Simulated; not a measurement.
**Ba2Cu(PO4)2: orbital moments and g values**

What g values does Ba2Cu(PO4)2 have, along which axes, and how far do they hang on the level of theory? Measured values stand at the end.

Calculated with an electronic-structure code; DFT, PBE+U, plane-wave PAW, PAW set soft_2, collinear spin, scalar-relativistic.

**1. The starting structure**

Symmetry: C2/m, No. 12, monoclinic system. Conventional cell: a = 12.235 Å, b = 5.143 Å, c = 6.916 Å, α = 90.00°, β = 105.70°, γ = 90.00°. Ba has 9 O at 2.64 to 3.01 Å nearest. Nearest to Cu lie 4 O at 1.94 Å. Nearest to P lie 4 O at 1.51 to 1.56 Å. Nearest to O lie 1 P at 1.54 Å and 3 Ba at 2.78 to 3.01 Å. O has 1 P at 1.51 Å and 2 Ba at 2.64 to 2.74 Å nearest. O has 1 P at 1.56 Å and 1 Cu at 1.94 Å and 2 Ba at 2.88 to 2.93 Å nearest. Farther neighbours and most contacts between anions are not listed.

The structure is a relaxed one from the Materials Project, so its cell can be off by a few per cent.

The primitive cell that is run holds one Cu ion, whose images are parallel to it.

**2. Ground state and spin-orbit pass**

One collinear run gives the spin density, also at the nuclei; a second pass then couples the two spin channels by spin-orbit coupling for several directions of the moment, which gives orbital moments and direction energies. U = 5 eV on Cu is meant to offset the tendency of semilocal functionals to spread the spin.

input.yaml reads:

```yaml
crystal:
  lattice:
    - [6.1174097331, -2.57168958, 0.0]
    - [6.1174097331, 2.57168958, 0.0]
    - [-1.8716624189, 0.0, 6.6578749769]
  atoms:
    - { symbol: Ba, position: [0.17358797, 0.17358797, 0.21515299] }
    - { symbol: Ba, position: [0.82641203, 0.82641203, 0.78484701] }
    - { symbol: Cu, position: [0.5, 0.5, 0.5], spin: 1.0 }
    - { symbol: P, position: [0.13273214, 0.13273214, 0.701389] }
    - { symbol: P, position: [0.86726786, 0.86726786, 0.298611] }
    - { symbol: O, position: [0.2542845, 0.2542845, 0.84053763] }
    - { symbol: O, position: [0.95314137, 0.95314137, 0.1770632] }
    - { symbol: O, position: [0.04685863, 0.04685863, 0.8229368] }
    - { symbol: O, position: [0.7457155, 0.7457155, 0.15946237] }
    - { symbol: O, position: [0.36483697, 0.8775571, 0.56313542] }
    - { symbol: O, position: [0.1224429, 0.63516303, 0.43686458] }
    - { symbol: O, position: [0.63516303, 0.1224429, 0.43686458] }
    - { symbol: O, position: [0.8775571, 0.36483697, 0.56313542] }
magnetization:
  spin_polarized: true
kpoints:
  mp_grid: { grid: [3, 3, 3] }
scf:
  lower_state_search: "off"
  occupations: { method: fermi_dirac, width: 0.01 }
hamiltonian:
  xc: pbe
  hubbard: [{ species: Cu, l: d, u_eff: 5 }]
output:
  efg:
    contact_densities: true
    quadrupole_moments_barn: { Ba: 0.236, Cu: -0.22, O: -0.02558 }
  forces: true
  eigenstates:
    nscf_kmesh: { grid: [3, 3, 3] }
    top_band: c97
    magnetocrystalline_anisotropy:
      directions: [[1, 0, 0], [0, 1, 0], [0, 0, 1], [1, 1, 0], [1, 0, 1], [0, 1, 1]]
# [... lines on directions and stored grids left out ...]
```

On the command line:

```sh
$ dft run input.yaml --threads 4 --pin off --max-ram 8192MiB --backend cpu --events-out ev --progress --plain --runs-dir out
```

Numbers of over 12 decimals in the logs are rounded to 6 here.

Output:

```text
[...]
Ba: output.efg is read without spin–orbit coupling, which moves field gradients at and beside such atoms by some per cent and up to a factor of two; PAW files take it under magnetization.noncollinear and magnetization.spin_orbit
Engine: dft, aarch64-unknown-linux-gnu
Pseudopotentials: kind: paw
Pseudopotential: Ba, paw, valence charge 10, recommended cutoff 420 eV (normal), Ba.paw
Pseudopotential: Cu, paw, valence charge 19, recommended cutoff 420 eV (normal), Cu.paw
Pseudopotential: P, paw, valence charge 5, recommended cutoff 420 eV (normal), P.paw
Pseudopotential: O, paw, valence charge 6, recommended cutoff 420 eV (normal), O.paw
Functional definition: PBE
  parameter kappa = 0.804
  parameter beta = 0.066725
  exchange = pbe_x(kappa = kappa, mu = beta*pi^2/3)
  correlation = pbe_c(beta = beta)
Crystal: 13 atoms, lattice volume = 209.484 Å³
Basis set: ecut = 420 eV, 4103 PW (Γ), exchange–correlation on 90×90×96 points (8 copies of the dense FFT grid, shifted against one another)
Bands: 62, of which v1, the nominal top of the filled ones, is band 49 counted from 1 (48 counted from 0)
Symmetry: 4 space group operations
Space group: C2/m (ITA 12), of the structure as read, at distance tolerance 5.9e-5 Å
Magnetic group: BNS 12.58 (UNI 65), of the structure as read, at distance tolerance 5.9e-5 Å
k-points: 10 of 27
Non-local potential: Ba, projectors of the file, l = 0: 3, l = 1: 2, l = 2: 2, l = 3: 2
Non-local potential: Cu, projectors of the file, l = 0: 3, l = 1: 2, l = 2: 3, l = 3: 1
Non-local potential: P, projectors of the file, l = 0: 2, l = 1: 2, l = 2: 2
Non-local potential: O, projectors of the file, l = 0: 2, l = 1: 2, l = 2: 1
PAW form: soft (Blöchl's): semilocal exchange-correlation on the pseudo side does not see the compensation charge
PAW one-centre angular grid: Ba, 194 points (default); XC on 64 Gauss nodes
PAW one-centre angular grid: Cu, 590 points (default); XC on 64 Gauss nodes
PAW one-centre angular grid: P, 110 points (default); XC on 64 Gauss nodes
PAW one-centre angular grid: O, 110 points (default); XC on 64 Gauss nodes
Initial density: superposition of atomic densities (chi_scale 0.1, normalization cell, long waves kept (reshape's long-wave potential 0.05 eV rms))
Starting moments: Σ|m| = 1 μB on 1 of 13 sites
Initial wavefunctions: pseudopotential atomic-orbital guess
Functional: x = pbe(κ = 0.804, μ = 0.219515), c = pbe(β = 0.066725)
SCF iter   1: F=—  HF=-24589.814478 eV  |F-HF|=—  |Δ(HF+E_count)|=         —  Δρ=5.04e-2 (↑3.17e-2 ↓5.04e-2)  dr2=1.40e1  dr2_m=1.14e0  M=0.551 μB ∫|m|=0.587 μB  β_m=0.30  ethr=3.10e-3  ⟨swp⟩=12.2  Hψ=7763  notcnv=0  defer=32
preconditioner: auto → Resta (q_TF=auto, 2.400 Å⁻¹)  ε∞=4.1  [insulator: Δε(μ)=0.033 eV  Ē_g=13.360 eV  σ=0.010 eV  W_gap=0.56  n_scr=40 (ndim 8)  ℏωp=23.7 eV  f_vac=0.062  D(μ)=6.89/eV (n_scr^D=52)  ε∞_Penn≈4.1]
spin=Collinear: Resta preconditioning applied to the charge; magnetization (m = ρ↑ − ρ↓) channel mixes plain (no charge-response kernel on spin).
SCF iter   2: F=—  HF=-24587.559191 eV  |F-HF|=—  |Δ(HF+E_count)|=    2.26e0  Δρ=2.43e-2 (↑2.35e-2 ↓2.43e-2)  dr2=6.33e0  dr2_m=1.48e-1  M=1.000 μB ∫|m|=1.048 μB  β_m=0.30  ethr=3.10e-3  ⟨swp⟩=4.1  Hψ=2447  notcnv=0  defer=130
SCF iter   3: F=—  HF=-24586.368180 eV  |F-HF|=—  |Δ(HF+E_count)|=    1.19e0  Δρ=1.57e-2 (↑1.16e-2 ↓1.57e-2)  dr2=1.70e0  dr2_m=9.33e-2  M=1.000 μB ∫|m|=1.049 μB  β_m=0.30  ethr=3.10e-3  ⟨swp⟩=5.2  Hψ=2570  notcnv=0  defer=129
SCF iter   4: F=—  HF=-24586.079017 eV  |F-HF|=—  |Δ(HF+E_count)|=   2.89e-1  Δρ=8.01e-3 (↑6.84e-3 ↓8.01e-3)  dr2=4.14e-1  dr2_m=3.29e-2  M=1.000 μB ∫|m|=1.064 μB  β_m=0.30  ethr=1.76e-3  ⟨swp⟩=6.0  Hψ=2461  notcnv=0  defer=134
SCF iter   5: F=—  HF=-24586.115742 eV  |F-HF|=—  |Δ(HF+E_count)|=   3.67e-2  Δρ=4.85e-3 (↑4.46e-3 ↓4.85e-3)  dr2=1.36e-1  dr2_m=1.92e-2  M=1.000 μB ∫|m|=1.071 μB  β_m=1.00  ethr=4.26e-4  ⟨swp⟩=5.4  Hψ=2689  notcnv=0  defer=135
SCF iter   6: F=—  HF=-24586.160900 eV  |F-HF|=—  |Δ(HF+E_count)|=   4.52e-2  Δρ=1.60e-3 (↑1.36e-3 ↓1.60e-3)  dr2=1.93e-2  dr2_m=3.69e-4  M=1.000 μB ∫|m|=1.087 μB  β_m=0.30  ethr=1.41e-4  ⟨swp⟩=5.0  Hψ=2162  notcnv=0  defer=135
SCF iter   7: F=—  HF=-24586.197495 eV  |F-HF|=—  |Δ(HF+E_count)|=   3.66e-2  Δρ=8.71e-4 (↑8.71e-4 ↓7.34e-4)  dr2=4.98e-3  dr2_m=1.35e-4  M=1.000 μB ∫|m|=1.088 μB  β_m=1.00  ethr=1.99e-5  ⟨swp⟩=5.0  Hψ=2505  notcnv=0  defer=135
SCF iter   8: F=—  HF=-24586.219067 eV  |F-HF|=—  |Δ(HF+E_count)|=   2.16e-2  Δρ=5.99e-4 (↑5.99e-4 ↓4.23e-4)  dr2=1.19e-3  dr2_m=1.84e-4  M=1.000 μB ∫|m|=1.091 μB  β_m=1.00  ethr=5.13e-6  ⟨swp⟩=5.2  Hψ=2526  notcnv=0  defer=135
SCF iter   9: F=—  HF=-24586.230257 eV  |F-HF|=—  |Δ(HF+E_count)|=   1.12e-2  Δρ=9.72e-4 (↑2.46e-4 ↓9.72e-4)  dr2=1.57e-3  dr2_m=5.23e-4  M=1.000 μB ∫|m|=1.091 μB  β_m=1.00  ethr=1.23e-6  ⟨swp⟩=3.9  Hψ=2003  notcnv=0  defer=135
SCF iter  10: F=—  HF=-24586.237523 eV  |F-HF|=—  |Δ(HF+E_count)|=   7.27e-3  Δρ=5.01e-4 (↑1.48e-4 ↓5.01e-4)  dr2=6.75e-4  dr2_m=1.10e-4  M=1.000 μB ∫|m|=1.090 μB  β_m=1.00  ethr=1.23e-6  ⟨swp⟩=3.8  Hψ=2320  notcnv=0  defer=135
SCF iter  11: F=—  HF=-24586.242120 eV  |F-HF|=—  |Δ(HF+E_count)|=   4.60e-3  Δρ=3.88e-4 (↑8.72e-5 ↓3.88e-4)  dr2=3.43e-4  dr2_m=8.48e-5  M=1.000 μB ∫|m|=1.089 μB  β_m=0.30  ethr=6.96e-7  ⟨swp⟩=3.3  Hψ=2203  notcnv=0  defer=135
Mixer restart at iter 11: flushing history
spin-set hold released at iteration 11 (site moments contracting): the magnetisation degrees of freedom join the quasi-Newton model from the next iteration; the mixer history was flushed
SCF iter  12: F=—  HF=-24586.245236 eV  |F-HF|=—  |Δ(HF+E_count)|=   3.12e-3  Δρ=7.00e-4 (↑9.90e-5 ↓7.00e-4)  dr2=9.08e-4  dr2_m=2.84e-4  M=1.000 μB ∫|m|=1.089 μB  β_m=0.65  ethr=3.54e-7  ⟨swp⟩=2.0  Hψ=1679  notcnv=0  defer=135
SCF iter  13: F=—  HF=-24586.249627 eV  |F-HF|=—  |Δ(HF+E_count)|=   4.39e-3  Δρ=4.14e-4 (↑4.14e-4 ↓2.85e-4)  dr2=2.11e-4  dr2_m=1.62e-4  M=1.000 μB ∫|m|=1.088 μB  β_m=0.81  ethr=3.54e-7  ⟨swp⟩=4.1  Hψ=2863  notcnv=0  defer=135
SCF iter  14: F=—  HF=-24586.250433 eV  |F-HF|=—  |Δ(HF+E_count)|=   8.06e-4  Δρ=7.59e-4 (↑2.76e-4 ↓7.59e-4)  dr2=1.57e-3  dr2_m=1.24e-4  M=1.000 μB ∫|m|=1.087 μB  β_m=0.68  ethr=2.17e-7  ⟨swp⟩=3.0  Hψ=2834  notcnv=0  defer=135
SCF iter  15: F=—  HF=-24586.249992 eV  |F-HF|=—  |Δ(HF+E_count)|=   4.41e-4  Δρ=6.44e-5 (↑4.91e-5 ↓6.44e-5)  dr2=1.44e-5  dr2_m=3.49e-7  M=1.000 μB ∫|m|=1.087 μB  β_m=0.80  ethr=2.17e-7  ⟨swp⟩=3.1  Hψ=2503  notcnv=0  defer=135
SCF iter  16: F=—  HF=-24586.250002 eV  |F-HF|=—  |Δ(HF+E_count)|=   1.02e-5  Δρ=3.70e-5 (↑2.92e-5 ↓3.70e-5)  dr2=6.22e-6  dr2_m=2.17e-7  M=1.000 μB ∫|m|=1.086 μB  β_m=0.86  ethr=1.48e-8  ⟨swp⟩=2.3  Hψ=2166  notcnv=0  defer=135
SCF iter  17: F=—  HF=-24586.250002 eV  |F-HF|=—  |Δ(HF+E_count)|=   1.62e-7  Δρ=1.27e-5 (↑1.17e-5 ↓1.27e-5)  dr2=9.65e-7  dr2_m=5.51e-9  M=1.000 μB ∫|m|=1.086 μB  β_m=0.80  ethr=6.41e-9  ⟨swp⟩=2.1  Hψ=1963  notcnv=0  defer=135
SCF iter  18: F=—  HF=-24586.250002 eV  |F-HF|=—  |Δ(HF+E_count)|=   6.29e-8  Δρ=5.63e-6 (↑3.59e-6 ↓5.63e-6)  dr2=1.41e-7  dr2_m=7.17e-9  M=1.000 μB ∫|m|=1.086 μB  β_m=0.83  ethr=9.95e-10  ⟨swp⟩=2.2  Hψ=2048  notcnv=0  defer=135
SCF iter  19: F=-24586.250002 eV  HF=-24586.250002 eV  |F-HF|=3.55e-9  |Δ(HF+E_count)|=   2.90e-8  Δρ=2.90e-6 (↑2.11e-6 ↓2.90e-6)  dr2=4.38e-8  dr2_m=1.14e-9  M=1.000 μB ∫|m|=1.086 μB  ethr=1.03e-10  ⟨swp⟩=30.7  Hψ=13675  notcnv=0
SCF 1 converged in 19 iterations: F = -24586.250002 eV  dr2 = 4.38e-8
  greatest PAW one-centre occupation: 1.000 electrons in one spin orbital (limit 2), on the Cu atom at site 2 (counted from 0), in its partial waves of l = 0
NSCF: frozen V_eff on 10 k-points
Magnetocrystalline anisotropy: 0 of 10 k-points coupled
Magnetocrystalline anisotropy: 10 of 10 k-points coupled
SCF converged after 19 iterations
Magnetization: 1.0000 μB (49.0000 up, 48.0000 down)
Absolute magnetization: 1.0719 μB (∫|ρ↑−ρ↓|, with the PAW one-centre terms)
Spin contamination: 0.0009 ħ² per cell (⟨S²⟩ above its minimum at these occupations)
Per-site moments (μB) at R_I (Å): [(0.000272411, 1.088196), (0.000272411, 1.088196), (0.663137, 0.801734), (0.00153434, 0.624026), (0.00153434, 0.624026), (0.014548, 0.634117), (0.000632689, 0.624026), (0.000632689, 0.624026), (0.014548, 0.634117), (0.057545, 0.643216), (0.057545, 0.643216), (0.057545, 0.643216), (0.057545, 0.643216)]
Free energy (F): -24586.250002 eV
Harris-Foulkes:  -24586.250002 eV  (|F-HF|=3.55e-9)
Internal energy: -24586.250002 eV  (E = F + TS)
E sigma→0 (E₀):  -24586.250002 eV
Fermi energy:    6.085596 eV
[...]
--- Forces (eV/Å), atoms counted from 1 ---
  atom   1  Ba    -0.03041061     0.00000000    -0.03984531
  atom   2  Ba     0.03041061     0.00000000     0.03984531
  atom   3  Cu     0.00000000     0.00000000     0.00000000
  atom   4  P     -0.05876665     0.00000000    -0.05755596
  atom   5  P      0.05876665     0.00000000     0.05755596
  atom   6  O      0.65153132     0.00000000     0.45370136
  atom   7  O      0.77356404     0.00000000    -0.54976879
  atom   8  O     -0.77356404     0.00000000     0.54976879
  atom   9  O     -0.65153132     0.00000000    -0.45370136
  atom  10  O      0.32211112    -0.39538230    -0.35400854
  atom  11  O     -0.32211112    -0.39538230     0.35400854
  atom  12  O     -0.32211112     0.39538230     0.35400854
  atom  13  O      0.32211112     0.39538230    -0.35400854
  max |Σ_I F_I| component: 1.11e-16 eV/Å
--- PAW observables at the nuclei: V_zz in 10²¹ V/m², potentials from the cell's mean, atoms counted from 1 ---
[...]
atom   3  Cu V_zz =    -8.245524   η = 0.0535   by run symmetry: allowed   C_q = +43.8627 MHz
            electrostatic potential = -3752.502892 V   contact ρ = 147549.009173 e/Å³   contact ρ_s (e/Å³): all electrons -1.578757, valence +0.614739
[...]
atom   5  P  V_zz =    -1.747170   η = 0.8449   by run symmetry: allowed
            electrostatic potential = -1491.030817 V   contact ρ = 16008.004209 e/Å³   contact ρ_s (e/Å³): all electrons +0.032203, valence +0.030503
[...]
atom  10  O  V_zz =    +8.783363   η = 0.5701   by run symmetry: allowed   C_q = -5.4327 MHz
            electrostatic potential = -621.875639 V   contact ρ = 2156.240565 e/Å³   contact ρ_s (e/Å³): all electrons +0.527849, valence +0.619193
  atom  11  O  V_zz =    +8.783363   η = 0.5701   by run symmetry: allowed   C_q = -5.4327 MHz
            electrostatic potential = -621.875639 V   contact ρ = 2156.240565 e/Å³   contact ρ_s (e/Å³): all electrons +0.527849, valence +0.619193
  atom  12  O  V_zz =    +8.783363   η = 0.5701   by run symmetry: allowed   C_q = -5.4327 MHz
            electrostatic potential = -621.875639 V   contact ρ = 2156.240565 e/Å³   contact ρ_s (e/Å³): all electrons +0.527849, valence +0.619193
  atom  13  O  V_zz =    +8.783363   η = 0.5701   by run symmetry: allowed   C_q = -5.4327 MHz
            electrostatic potential = -621.875639 V   contact ρ = 2156.240565 e/Å³   contact ρ_s (e/Å³): all electrons +0.527849, valence +0.619193
--- Band table (eV; the first three rows and the last of 20) ---
[...]
Occupation matrices written to <dir>
```

Wall time 67 s (4 threads of Arm Neoverse V2, shared host); peak memory 1.2 GiB; 4.3 min of CPU time.

The cell carries 1.00 μB, S = 1/2 on each ion. Cu (atom 3) has 4 O at 1.94 Å round it and 0.66 μB in its sphere.

Energies and orbital moments by direction:

```
direction  energy (meV)  orbital moment (μB)  on atom 3 (μB)
  [1 0 0]        0.0000               0.0449          0.0469
  [0 1 0]       -0.1028               0.0328          0.0355
  [0 0 1]        0.5357               0.1027          0.1093
  [1 1 0]       -0.0514               0.0388          0.0412
  [1 0 1]        0.0144               0.0480          0.0497
  [0 1 1]        0.2160               0.0677          0.0724
```

With g(n) = 2.0023 + L(n)/S, L and S summed over the cell's ions (S = 1/2), fitted to a symmetric tensor and averaged over the point group, the principal values are:

```csv
g,axis x,axis y,axis z
2.0679,0.00,1.00,0.00
2.0724,0.93,0.00,0.36
2.2275,-0.36,0.00,0.93
```

For S = 1/2 there is no zero-field splitting, so the direction energies aren't used.

Contact couplings, A_iso = (4μ₀/3h) μB g_N μN ρ_s(0)/2S, with the ion's S:

```
atom  nucleus  atoms with this value  A_iso (MHz)
   3     ⁶³Cu                      1       -277.2
  10      ¹⁷O                      4        -47.4
   4      ³¹P                      2          8.6
   6      ¹⁷O                      2         -2.1
   1    ¹³⁷Ba                      2         -1.7
   7      ¹⁷O                      2          0.6
```

The ion's own value rests on core polarisation and comes out too small in this program at this level.

**3. The ladder**

No level is known beforehand to be right for these quantities, so the functional, U, numerical settings, the datasets and the positions are varied. All functionals run on PAW datasets made for PBE.

Times are on 4 threads of Arm Neoverse V2, shared host.

| run | mesh | time | moment (μB) | g₁ | g₂ | g₃ | A_iso ⁶³Cu (MHz) | A_iso ¹⁷O (MHz) |
| --- | --- | --- | --- | --- | --- | --- | --- | --- |
| PBE+U Cu 5 eV | 3×3×3 | 67 s | 1.00 | 2.0679 | 2.0724 | 2.2275 | -277.2 | -47.4 |
| PBE | 3×3×3 | 70 s | 1.00 | 2.0581 | 2.0630 | 2.2021 | -296.5 | -48.8 |
| LDA | 3×3×3 | 31 s | 1.00 | 2.0610 | 2.0670 | 2.2257 | -252.5 | -47.9 |
| PBE+U Cu 3 eV | 3×3×3 | 70 s | 1.00 | 2.0632 | 2.0679 | 2.2157 | -283.7 | -48.2 |
| PBE+U Cu 7.5 eV | 3×3×3 | 70 s | 1.00 | 2.0764 | 2.0808 | 2.2481 | -270.4 | -45.5 |
| PBE+U Cu 5 eV, relaxed positions | 3×3×3 | 70 s | 1.00 | 2.0693 | 2.0743 | 2.2308 | -276.9 | -43.9 |
| PBE+U Cu 5 eV, coarser mesh | 2×2×2 | 60 s | 1.00 | 2.0681 | 2.0727 | 2.2283 | -277.2 | -46.6 |
| PBE+U Cu 5 eV, finer mesh | 5×5×3 | 1.7 min | 1.00 | 2.0679 | 2.0725 | 2.2276 | -277.2 | -47.5 |
| PBE+U Cu 5 eV, 50 % more empty bands | 3×3×3 | 77 s | 1.00 | 2.0675 | 2.0721 | 2.2265 | -277.2 | -47.4 |
| PBE+U Cu 5 eV, cutoff 750 eV | 3×3×3 | 99 s | 1.00 | 2.0678 | 2.0724 | 2.2274 | -276.4 | -47.4 |
| PBE+U Cu 5 eV, cutoff 350 eV | 3×3×3 | 64 s | 1.00 | 2.0676 | 2.0722 | 2.2267 | -276.4 | -47.3 |
| PBE+U Cu 5 eV, smearing 0.05 eV | 3×3×3 | 67 s | 1.00 | 2.0679 | 2.0724 | 2.2275 | -277.2 | -47.4 |
| PBEsol+U Cu 5 eV | 3×3×3 | 70 s | 1.00 | 2.0692 | 2.0742 | 2.2387 | -281.2 | -47.3 |
| PBE+U Cu 5 eV, JTH datasets | 3×3×3 | 1.8 min | 1.00 | 2.0689 | 2.0720 | 2.2291 | -273.0 | -47.4 |
| HSE06 | 2×2×2 | 59 s | 1.00 | - | - | - | -430.3 | -51.8 |

**4. What goes wrong with a bad setting**

One setting is now spoilt on purpose, to see whether the program objects and how far the results move.

input.yaml: that of step 2 with these lines changed.

```diff
@@ -29,2 +29,3 @@
   hubbard: [{ species: Cu, l: d, u_eff: 5 }]
+  pseudopotentials: { kind: nc }
 output:
@@ -39,2 +40 @@
       directions: [[1, 0, 0], [0, 1, 0], [0, 0, 1], [1, 1, 0], [1, 0, 1], [0, 1, 1]]
-# [... lines on directions and stored grids left out ...]
```

Output:

```text
Error: 2 input errors — fix all and re-run
```

Run time: 0.02 s. Hardware: 4 threads; peak memory 0.033 GiB.

The program refused the input. The fault: these files carry no all-electron waves for contact densities or the pass. The fix: use PAW datasets.

**5. Comparison with measurements**

```csv
quantity,measured,calculated,run,agreement
mean of the principal g values,2.15 [1],2.123 (2.125 relaxed),PBE+U Cu 5 eV,81 % of the shift from 2.0023
```

[1] EPR powder spectra; “Study of one-dimensional nature of (Sr,Ba)2Cu(PO4)2 and BaCuP2O7 via 31P NMR” (2004; arxiv:cond-mat/0408530). In a concentrated magnet the measured line also shifts with demagnetisation and short-range order, most at low temperature and high field.

**6. What came out**

```yaml
spin: S = 1/2 on Cu (as for Cu²⁺ d⁹), 4 O at 1.94 Å
g: 2.0679, 2.0724, 2.2275
a_iso_on_cu_atom_3: -277.2 MHz (⁶³Cu), unsettled: -430.3 to -252.5 over the runs
a_iso_on_o_atom_10: -47.4 MHz (¹⁷O)
a_iso_on_p_atom_4: 8.6 MHz (³¹P), unsettled: 4.5 to 10.0 over the runs
a_iso_on_o_atom_6: -2.1 MHz (¹⁷O)
```

**Reading.** As a paramagnet of local spins, Ba2Cu(PO4)2 has S = 1/2 on each ion and g = 2.0679, 2.0724, 2.2275 (PBE+U Cu 5 eV); the run puts the contact coupling on Cu at -277 MHz. Against experiment the mean of the principal g values is off by -0.027. The shift is positive: in a shell more than half full the orbital moment adds to the spin. One large and two small shifts mark a hole in the d(x²−y²) orbital of a flat or pyramidal site. The mean g shift is +0.105 at U = 0 eV, +0.113 at U = 3 eV, +0.120 at U = 5 eV and +0.133 at U = 7.5 eV. The changes tried in mesh, the number of bands, cutoff and smearing move g by 0.0010 at most. Over the levels the principal g values move by up to 0.0461. Other datasets (JTH, at their own cutoff of 1380 eV) move it by 0.0016. The hybrid run has a coarser mesh, so its couplings may mix the effects of exchange and sampling. Relaxing moves the coupling on P (atom 4) from 8.6 to 4.5 MHz, so it isn't settled. Relaxing the positions moves the mean g by +0.0022. Forces of up to 0.9 eV/Å remain on the given positions, so the site's shape, and with it g and the couplings, may be off. Orbital moments are counted in the atomic spheres alone, and such calculations usually give late ions like this one too small a g shift. The contact coupling of a d ion comes from core polarisation, which the runs underestimate, at times by more than half, by the functional and perhaps by the program's treatment of the core; the orbital part of the hyperfine coupling isn't included. Contact couplings are scalar-relativistic, without spin-orbit terms, which matters on the heavy nuclei. The parallel pattern is a device, not a claim about the crystal's order. In it the couplings also hold the fields sent by neighbouring ions, which cancel in part in other patterns, so they aren't those of a dilute ion.

Not shown: 2 runs that ended in an error, 1 run that was refused and 1 run that did not converge.

[Logs are printed without paths, hosts, clocks, repeated set-up lines and the standing remarks that a program may print on its own settings, such as how far it seeks lower states.]

[Hosts, paths, dates, database ids (printed as entryN), source tags and the programs' standing remarks are cut or masked in the printed files.]

[A later check with an all-electron program, on Mn²⁺ in one crystal, gave about the same coupling, so for Mn the shortfall against experiment is probably not the program's treatment of the core; other ions were not checked so.]
